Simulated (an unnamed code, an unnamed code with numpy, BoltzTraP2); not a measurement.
# BP: hole mobility, acoustic against temperature, fitted and tested on a withheld row

System: BP, 2 B and 2 P in the cell, space group P6_3mc. Cell as run: a = 3.158, b = 3.158, c = 5.241 Å, angles 90.0, 90.0, 120.0°, 4 atoms. From the study “What limits the mobility in BP”.

Method: DFT LDA, scalar-relativistic, plane waves, PAW (unnamed code). Settings shared by all rows: cutoff 420 eV. The relaxation-time mobilities include in-scattering, computed again from the inputs after a first pass without it. Two models stand side by side: the polaron model dresses the carrier and counts polar modes alone, while the relaxation-time model keeps the bare mass and adds acoustic and impurity scattering, so their mobilities need not agree. Hellwarth's formula also reads low where kT is well under the phonon energy, by about 3kT/2ħω. These are closed-form models on parabolic, isotropic bands, good for trends.

Models at n = N_ionised = 1e16 cm^-3; no intervalley or optical deformation scattering.

Computed values, one withheld:

```csv
temperature (K),"hole mobility, acoustic (cm²/Vs)"
100,59300
150,32300
200,21000
300,11400
400,7410
500,5310
700,?
```

Fit the rows given and predict the hole mobility, acoustic at temperature = 700 K.

**Law.** Phonon-limited mobilities often follow a power of the temperature over a limited range, a straight line of ln μ against ln T. Only rows from 200 K up are used. In symbols, ln μ = c0 + c1 ln T, with hole mobility, acoustic in cm²/Vs.

**Fit.** Least squares on 4 rows: the means are 5.80205 for ln T and 9.1954 for ln μ; the sums about the means are Sxx = 0.469506 and Sxy = -0.704585. So c1 = Sxy/Sxx = -1.5007 and c0 = 9.1954 − c1 × 5.80205 = 17.903.

```csv
temperature (K),ln T,ln μ,computed,fit,computed − fit
200,5.2983,9.9523,21000,20990.8,9.2
300,5.7038,9.3414,11400,11422.1,-22.1
400,5.9915,8.9106,7410,7417.2,-7.2
500,6.2146,8.5773,5310,5306.8,3.2
```

The exponent is c1 = -1.5, so μ goes as T^-1.5 over this range. This recovers the T^(−3/2) law that the deformation-potential formula has built in.

**Prediction.** At temperature = 700 K, ln T = 6.5511, the fit gives ln μ = 8.0718, so the law predicts 3202.7 cm²/Vs. The computed value is 3200 cm²/Vs, 2.7 below the prediction. The row lies beyond the fitted rows, so this is an extrapolation.

Wall times in the study that this comes from, which may hold more runs than are used here (LDA, BP, 4 atoms), all on 2 threads of Intel Xeon Platinum 8259CL at 2.50GHz (Skylake/Cascade Lake), shared host:

| program | run | k-mesh | cutoff | dense mesh | runs | wall time |
| --- | --- | --- | --- | --- | --- | --- |
| unnamed code | SCF | 6×6×4 | 420 eV | – | 1 | 4.6 s |
| unnamed code | cell relaxation | 12×12×6 | 420 eV | – | 2 | 4.7 to 14 s each |
| unnamed code | SCF, dense-mesh levels and bands, from a saved state | 12×12×6 | 420 eV | 24×24×12 | 1 | 11 s |
| unnamed code | SCF and states at listed k-points, from a saved state | 12×12×6 | 420 eV | – | 1 | 5.8 s |
| BoltzTraP2 | BoltzTraP2 interpolation and integration | – | – | 24×24×12 | 1 | 9.9 s |
| unnamed code | relaxation of atoms and states at listed k-points | 9×9×4 | 420 eV | – | 6 | 3.8 to 7.6 s each |
| unnamed code | SCF | 9×9×4 | 420 eV | – | 1 | 5.8 s |
| unnamed code | DFPT phonons | 12×12×6 | 420 eV | – | 1 | 61 s |

[Launcher and loader lines and one remark on files are left out of these logs.]

[Logs are printed without paths, hosts, clocks, repeated set-up lines and the standing remarks that a program may print on its own settings, such as how far it seeks lower states.]

[Hosts, paths, dates, database ids (printed as entryN), source tags and the programs' standing remarks are cut or masked in the printed files.]
